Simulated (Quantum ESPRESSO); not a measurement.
# CaF2 (Fm-3m): a volume series of phonon spectra, part 2 of 8

Wanted: mode Grüneisen parameters of CaF2 and a free-energy fit over volumes.

Experimental results on record:
- heat capacity C_P per formula unit 68.7 J/mol/K near room temperature (given in “High-Throughput Prediction of Finite-Temperature Properties using the Quasi-Harmonic Approximation”, 2016, arXiv:1603.06924)

Quantum ESPRESSO 7.5; DFT PBE, scalar-relativistic, plane waves, GBRV ultrasoft pseudopotentials.

So far. Step 2 (Probe on a coarse mesh): The start is under 2.1 GPa at this level and looks like an insulator or semiconductor on this mesh.

## Step 3: Finding the static equilibrium

Phonons are second derivatives about a minimum, so cell and atoms are relaxed first, inside the symmetry of the start.

relax.in

```
&control
   calculation = 'vc-relax'
   prefix = 'x'
   outdir = './tmp'
   pseudo_dir = './pseudo'
   tprnfor = .true.
   tstress = .true.
   forc_conv_thr = 2.0d-05
   etot_conv_thr = 1.0d-07
   nstep = 40
/
&system
   ibrav = 0
   nat = 3
   ntyp = 2
   ecutwfc = 45.0
   ecutrho = 270.0
   occupations = 'fixed'
   nbnd = 14
/
&electrons
   conv_thr = 1.0d-11
   mixing_beta = 0.7
   electron_maxstep = 100
/
&ions
/
&cell
   press_conv_thr = 0.1
/
ATOMIC_SPECIES
 Ca     40.0780  Ca.upf
 F      18.9984  F.upf
CELL_PARAMETERS angstrom
     0.000000000    2.731000000    2.731000000
     2.731000000    0.000000000    2.731000000
     2.731000000    2.731000000    0.000000000
ATOMIC_POSITIONS crystal
 Ca     0.000000000   0.000000000   0.000000000
 F      0.250000000   0.250000000   0.250000000
 F      0.750000000   0.750000000   0.750000000
K_POINTS automatic
 8 8 8 0 0 0
```

Command:

```bash
$ OMP_NUM_THREADS=1 mpirun -n 4 pw.x -nk 4 -in relax.in > relax.out
```

The program printed:

```text
[banner, memory and clock lines left out]
Program PWSCF v.7.5

     Message from routine setup:
     using ibrav=0 with symmetry is DISCOURAGED, use correct ibrav instead

     G-vector sticks info

     bravais-lattice index     =            0
     lattice parameter (alat)  =       7.2985  a.u.
     unit-cell volume          =     274.9107 (a.u.)^3
     number of atoms/cell      =            3
     number of atomic types    =            2
     number of electrons       =        24.00
     number of Kohn-Sham states=           14
     kinetic-energy cutoff     =      45.0000  Ry
     charge density cutoff     =     270.0000  Ry
     scf convergence threshold =      1.0E-11
     mixing beta               =       0.7000
     number of iterations used =            8  plain     mixing
     energy convergence thresh.=      1.0E-07
     force convergence thresh. =      2.0E-05
     press convergence thresh. =      1.0E-01
     Exchange-correlation=  SLA  PW   PBX  PBC
                           (   1   4   3   4   0   0   0)
     nstep                     =           40

     celldm(1)=   7.298533  celldm(2)=   0.000000  celldm(3)=   0.000000
     celldm(4)=   0.000000  celldm(5)=   0.000000  celldm(6)=   0.000000

     crystal axes: (cart. coord. in units of alat)
               a(1) = (   0.000000   0.707107   0.707107 )
               a(2) = (   0.707107   0.000000   0.707107 )
               a(3) = (   0.707107   0.707107   0.000000 )

     reciprocal axes: (cart. coord. in units 2 pi/alat)
               b(1) = ( -0.707107  0.707107  0.707107 )
               b(2) = (  0.707107 -0.707107  0.707107 )
               b(3) = (  0.707107  0.707107 -0.707107 )

     PseudoPot. # 1 for Ca read from file:
     ./pseudo/Ca.upf
     Pseudo is Ultrasoft + core correction, Zval = 10.0
     Using radial grid of  845 points,  6 beta functions with:
                l(1) =   0
                l(2) =   0
                l(3) =   1
                l(4) =   1
                l(5) =   2
                l(6) =   2
     Q(r) pseudized with  8 coefficients,  rinner =    1.500   1.500   1.500
                                                       1.500   1.500

     PseudoPot. # 2 for F  read from file:
     ./pseudo/F.upf
     Pseudo is Ultrasoft, Zval =  7.0
     Using radial grid of  799 points,  4 beta functions with:
                l(1) =   0
                l(2) =   0
                l(3) =   1
                l(4) =   1
     Q(r) pseudized with  8 coefficients,  rinner =    0.950   0.950   0.950

     atomic species   valence    mass     pseudopotential
     Ca               10.00    40.07800     Ca( 1.00)
     F                 7.00    18.99840     F ( 1.00)

     48 Sym. Ops., with inversion, found

   Cartesian axes

     site n.     atom                  positions (alat units)
         1        Ca     tau(   1) = (   0.0000000   0.0000000   0.0000000  )
         2        F      tau(   2) = (   0.3535534   0.3535534   0.3535534  )
         3        F      tau(   3) = (   1.0606602   1.0606602   1.0606602  )

     number of k points=    29
                       cart. coord. in units 2pi/alat
        k(    1) = (   0.0000000   0.0000000   0.0000000), wk =   0.0039062
        k(    2) = (   0.0883883   0.0883883  -0.0883883), wk =   0.0312500
        k(    3) = (   0.1767767   0.1767767  -0.1767767), wk =   0.0312500
        k(    4) = (   0.2651650   0.2651650  -0.2651650), wk =   0.0312500
        k(    5) = (  -0.3535534  -0.3535534   0.3535534), wk =   0.0156250
        k(    6) = (   0.1767767   0.0000000   0.0000000), wk =   0.0234375
        k(    7) = (   0.2651650   0.0883883  -0.0883883), wk =   0.0937500
        k(    8) = (   0.3535534   0.1767767  -0.1767767), wk =   0.0937500
        k(    9) = (  -0.2651650  -0.4419417   0.4419417), wk =   0.0937500
        k(   10) = (  -0.1767767  -0.3535534   0.3535534), wk =   0.0937500
        k(   11) = (  -0.0883883  -0.2651650   0.2651650), wk =   0.0937500
        k(   12) = (   0.0000000  -0.1767767   0.1767767), wk =   0.0468750
        k(   13) = (   0.3535534   0.0000000   0.0000000), wk =   0.0234375
        k(   14) = (   0.4419417   0.0883883  -0.0883883), wk =   0.0937500
        k(   15) = (  -0.1767767  -0.5303301   0.5303301), wk =   0.0937500
        k(   16) = (  -0.0883883  -0.4419417   0.4419417), wk =   0.0937500
[...]
Dense  grid:    20539 G-vectors     FFT dimensions: (  40,  40,  40)

     Smooth grid:    11191 G-vectors     FFT dimensions: (  32,  32,  32)

     Check: negative core charge=   -0.000001

     Initial potential from superposition of free atoms

     starting charge      23.9945, renormalised to      24.0000
     Starting wfcs are   18 randomized atomic wfcs

     per-process dynamical memory:    25.3 Mb

     Self-consistent Calculation

     iteration #  1     ecut=    45.00 Ry     beta= 0.70
     Davidson diagonalization with overlap
     ethr =  1.00E-02,  avg # of iterations =  1.9

     total energy              =    -172.55641539 Ry
     estimated scf accuracy    <       0.34486615 Ry

     iteration #  2     ecut=    45.00 Ry     beta= 0.70
     Davidson diagonalization with overlap
     ethr =  1.44E-03,  avg # of iterations =  3.0

     total energy              =    -172.63298519 Ry
     estimated scf accuracy    <       0.36988999 Ry

     iteration #  3     ecut=    45.00 Ry     beta= 0.70
     Davidson diagonalization with overlap
     ethr =  1.44E-03,  avg # of iterations =  2.0

     total energy              =    -172.70768779 Ry
     estimated scf accuracy    <       0.00195846 Ry

     iteration #  4     ecut=    45.00 Ry     beta= 0.70
     Davidson diagonalization with overlap
     ethr =  8.16E-06,  avg # of iterations =  5.2

     total energy              =    -172.70885899 Ry
     estimated scf accuracy    <       0.00234094 Ry

     iteration #  5     ecut=    45.00 Ry     beta= 0.70
     Davidson diagonalization with overlap
     ethr =  8.16E-06,  avg # of iterations =  2.0

     total energy              =    -172.70926730 Ry
     estimated scf accuracy    <       0.00001929 Ry

     iteration #  6     ecut=    45.00 Ry     beta= 0.70
     Davidson diagonalization with overlap
     ethr =  8.04E-08,  avg # of iterations =  5.7

     total energy              =    -172.70928091 Ry
     estimated scf accuracy    <       0.00003267 Ry

     iteration #  7     ecut=    45.00 Ry     beta= 0.70
     Davidson diagonalization with overlap
     ethr =  8.04E-08,  avg # of iterations =  2.3

     total energy              =    -172.70928706 Ry
     estimated scf accuracy    <       0.00000019 Ry

[...]
Pseudo is Ultrasoft, Zval =  7.0
     Using radial grid of  799 points,  4 beta functions with:
                l(1) =   0
                l(2) =   0
                l(3) =   1
                l(4) =   1
     Q(r) pseudized with  8 coefficients,  rinner =    0.950   0.950   0.950

     atomic species   valence    mass     pseudopotential
     Ca               10.00    40.07800     Ca( 1.00)
     F                 7.00    18.99840     F ( 1.00)

     48 Sym. Ops., with inversion, found

   Cartesian axes

     site n.     atom                  positions (alat units)
         1        Ca     tau(   1) = (  -0.0000000   0.0000000   0.0000000  )
         2        F      tau(   2) = (   0.3565719   0.3565719   0.3565719  )
         3        F      tau(   3) = (   1.0697157   1.0697157   1.0697157  )

     number of k points=    29
                       cart. coord. in units 2pi/alat
[...]
k(   22) = (   0.3505604   0.1752802   0.0000000), wk =   0.0937500
        k(   23) = (  -0.2629203  -0.4382006   0.6134808), wk =   0.1875000
        k(   24) = (  -0.1752802  -0.3505604   0.5258407), wk =   0.0937500
        k(   25) = (  -0.1752802  -0.5258407   0.7011209), wk =   0.0937500
        k(   26) = (  -0.0876401  -0.4382006   0.6134808), wk =   0.1875000
        k(   27) = (  -0.0000000  -0.3505604   0.5258407), wk =   0.0937500
        k(   28) = (  -0.7011209   0.1752802  -0.0000000), wk =   0.0468750
        k(   29) = (  -0.7011209   0.3505604   0.0000000), wk =   0.0234375

     Dense  grid:    21187 G-vectors     FFT dimensions: (  40,  40,  40)

     Smooth grid:    11575 G-vectors     FFT dimensions: (  32,  32,  32)

     Check: negative core charge=   -0.000001

     Initial potential from superposition of free atoms

     starting charge      23.9945, renormalised to      24.0000
     Starting wfcs are   18 randomized atomic wfcs

     per-process dynamical memory:    40.9 Mb

     Self-consistent Calculation

[...]
total energy              =    -172.70980509 Ry
[...]
iteration #  8     ecut=    45.00 Ry     beta= 0.70
     Davidson diagonalization with overlap
     ethr =  9.68E-10,  avg # of iterations =  4.0

     total energy              =    -172.70980514 Ry
     estimated scf accuracy    <       0.00000010 Ry

     iteration #  9     ecut=    45.00 Ry     beta= 0.70
     Davidson diagonalization with overlap
     ethr =  4.31E-10,  avg # of iterations =  2.0

     total energy              =    -172.70980517 Ry
     estimated scf accuracy    <          1.8E-09 Ry

     iteration # 10     ecut=    45.00 Ry     beta= 0.70
     Davidson diagonalization with overlap
     ethr =  7.43E-12,  avg # of iterations =  3.5

     total energy              =    -172.70980517 Ry
     estimated scf accuracy    <          1.6E-09 Ry

     iteration # 11     ecut=    45.00 Ry     beta= 0.70
     Davidson diagonalization with overlap
     ethr =  6.84E-12,  avg # of iterations =  2.0

     total energy              =    -172.70980517 Ry
     estimated scf accuracy    <          2.4E-11 Ry

     iteration # 12     ecut=    45.00 Ry     beta= 0.70
     Davidson diagonalization with overlap
     ethr =  1.00E-13,  avg # of iterations =  4.1

     total energy              =    -172.70980517 Ry
     estimated scf accuracy    <          5.8E-12 Ry

     iteration # 13     ecut=    45.00 Ry     beta= 0.70
     Davidson diagonalization with overlap
     ethr =  1.00E-13,  avg # of iterations =  1.0

     total energy              =    -172.70980517 Ry
     estimated scf accuracy    <          1.5E-12 Ry

     iteration # 14     ecut=    45.00 Ry     beta= 0.70
     Davidson diagonalization with overlap
     ethr =  1.00E-13,  avg # of iterations =  1.0

     total energy              =    -172.70980517 Ry
     estimated scf accuracy    <          1.7E-13 Ry

     iteration # 15     ecut=    45.00 Ry     beta= 0.70
     Davidson diagonalization with overlap
     ethr =  1.00E-13,  avg # of iterations =  1.0

     End of self-consistent calculation

          k = 0.0000 0.0000 0.0000 (  1459 PWs)   bands (ev):

[...]
k = 0.0876 0.0876-0.0876 (  1429 PWs)   bands (ev):

[...]
k = 0.1753 0.1753-0.1753 (  1423 PWs)   bands (ev):

[...]
k = 0.2629 0.2629-0.2629 (  1429 PWs)   bands (ev):

[...]
k = 0.1753 0.0000-0.0000 (  1427 PWs)   bands (ev):

[...]
k = 0.2629 0.0876-0.0876 (  1430 PWs)   bands (ev):

[...]
k = 0.3506 0.1753-0.1753 (  1440 PWs)   bands (ev):

[...]
k = 0.3506 0.0000-0.0000 (  1427 PWs)   bands (ev):

[...]
k = 0.4382 0.0876-0.0876 (  1430 PWs)   bands (ev):

[...]
k =-0.0000-0.3506 0.3506 (  1456 PWs)   bands (ev):

[...]
k = 0.5258-0.0000 0.0000 (  1431 PWs)   bands (ev):

[...]
k =-0.0876-0.6135 0.6135 (  1438 PWs)   bands (ev):

[...]
k = 0.0000-0.5258 0.5258 (  1448 PWs)   bands (ev):

[...]
k =-0.7011-0.0000 0.0000 (  1428 PWs)   bands (ev):

[...]
k = 0.3506 0.1753 0.0000 (  1432 PWs)   bands (ev):

   -33.0221 -16.8878 -16.2527 -14.0147 -13.9544 -13.6667   1.2162   1.4692
[...]
k =-0.2629-0.4382 0.6135 (  1438 PWs)   bands (ev):

   -33.0140 -16.8577 -16.4448 -14.0294 -13.8686 -13.6055   1.2208   1.3662
[...]
k =-0.1753-0.3506 0.5258 (  1440 PWs)   bands (ev):

   -33.0106 -16.7944 -16.5772 -14.0360 -13.8250 -13.5850   1.2257   1.2773
[...]
k =-0.1753-0.5258 0.7011 (  1436 PWs)   bands (ev):

   -33.0106 -16.9449 -16.3834 -14.0533 -13.9373 -13.4985   0.9195   1.3163
     1.6110   2.5884   2.7565   2.8560  11.4686  12.8591

          k =-0.0876-0.4382 0.6135 (  1439 PWs)   bands (ev):

   -33.0072 -16.8437 -16.5740 -14.0590 -13.8009 -13.5506   0.8894   1.2403
     1.8396   2.3527   2.8098   2.9525  11.4967  12.7868

          k =-0.0000-0.3506 0.5258 (  1447 PWs)   bands (ev):

   -33.0086 -16.7552 -16.6529 -14.0479 -13.6979 -13.6697   1.0413   1.2063
     2.0673   2.0685   2.7037   2.9386  11.5929  12.6287

          k =-0.7011 0.1753-0.0000 (  1428 PWs)   bands (ev):

   -33.0058 -16.9667 -16.4354 -14.0701 -13.9318 -13.4285   0.6489   1.3625
     1.6838   2.5764   2.8142   3.0898  11.3162  12.5926

          k =-0.7011 0.3506 0.0000 (  1448 PWs)   bands (ev):

   -33.0058 -16.7250 -16.7250 -14.0711 -13.6556 -13.6556   0.9402   1.0561
     2.1126   2.1126   2.8609   3.0401  11.4903  12.7443

     highest occupied, lowest unoccupied level (ev):     3.1267   10.2666

!    total energy              =    -172.70980517 Ry
     estimated scf accuracy    <          1.1E-14 Ry

     The total energy is the sum of the following terms:
     one-electron contribution =     -69.87024046 Ry
     hartree contribution      =      47.03587969 Ry
     xc contribution           =     -30.83974661 Ry
     ewald contribution        =    -119.03569779 Ry

     convergence has been achieved in  15 iterations

     Forces acting on atoms (cartesian axes, Ry/au):

     atom    1 type  1   force =     0.00000000    0.00000000    0.00000000
     atom    2 type  2   force =    -0.00000000   -0.00000000   -0.00000000
     atom    3 type  2   force =     0.00000000   -0.00000000   -0.00000000

     Total force =     0.000000     Total SCF correction =     0.000000

     Computing stress (Cartesian axis) and pressure

          total   stress  (Ry/bohr**3)                   (kbar)     P=        0.15
   0.00000102   0.00000000   0.00000000            0.15        0.00        0.00
   0.00000000   0.00000102   0.00000000            0.00        0.15        0.00
   0.00000000   0.00000000   0.00000102            0.00        0.00        0.15

     XML data file, charge density, pseudopotentials, collected wavefunctions
```

Run time: 31 s. Hardware: 4 MPI ranks of Arm Neoverse N1, shared host.

The steps of the relaxation:

```
step  energy less that of the first step (eV)  largest force (eV/Å)  volume (Å³)
   1                                   0.0000                0.0000        40.74
   2                                  -0.0046                0.0000        41.18
   3                                  -0.0067                0.0000        41.67
   4                                  -0.0068                0.0000        41.79
   5                                  -0.0068                0.0000        41.79
   6                                  -0.0070                0.0000        41.79
```

| conventional cell, symmetrised | before | after | change |
| --- | --- | --- | --- |
| a (Å) | 5.462 | 5.509 | +0.9 % |
| b (Å) | 5.462 | 5.509 | +0.9 % |
| c (Å) | 5.462 | 5.509 | +0.9 % |
| volume (Å³/atom) | 13.58 | 13.93 | +2.6 % |

Final coordinates:

```
Ca F
1.0
     0.00000    2.75432    2.75432
     2.75432    0.00000    2.75432
     2.75432    2.75432    0.00000
Ca F
1 2
Cartesian
  0.0000 0.0000 0.0000
  1.3772 1.3772 1.3772
  4.1315 4.1315 4.1315
```

Numbers from this step:

* volume per atom: 13.93 Å³
* pressure: 0.015 GPa
* gap on the k-mesh: 7.140 eV

After the last step pw.x solved the final cell once more on a basis chosen for it, which moves the energy without moving the atoms.

(Part 2 of 8 ends here.)

[Logs are printed without paths, hosts, clocks, repeated set-up lines and the standing remarks that a program may print on its own settings, such as how far it seeks lower states.]

[Hosts, paths, dates, database ids (printed as entryN), source tags and the programs' standing remarks are cut or masked in the printed files.]

[A step with changed settings may run another functional than the one named; its input shows which.]

[Of the runs on displaced cells, only some may be shown.]
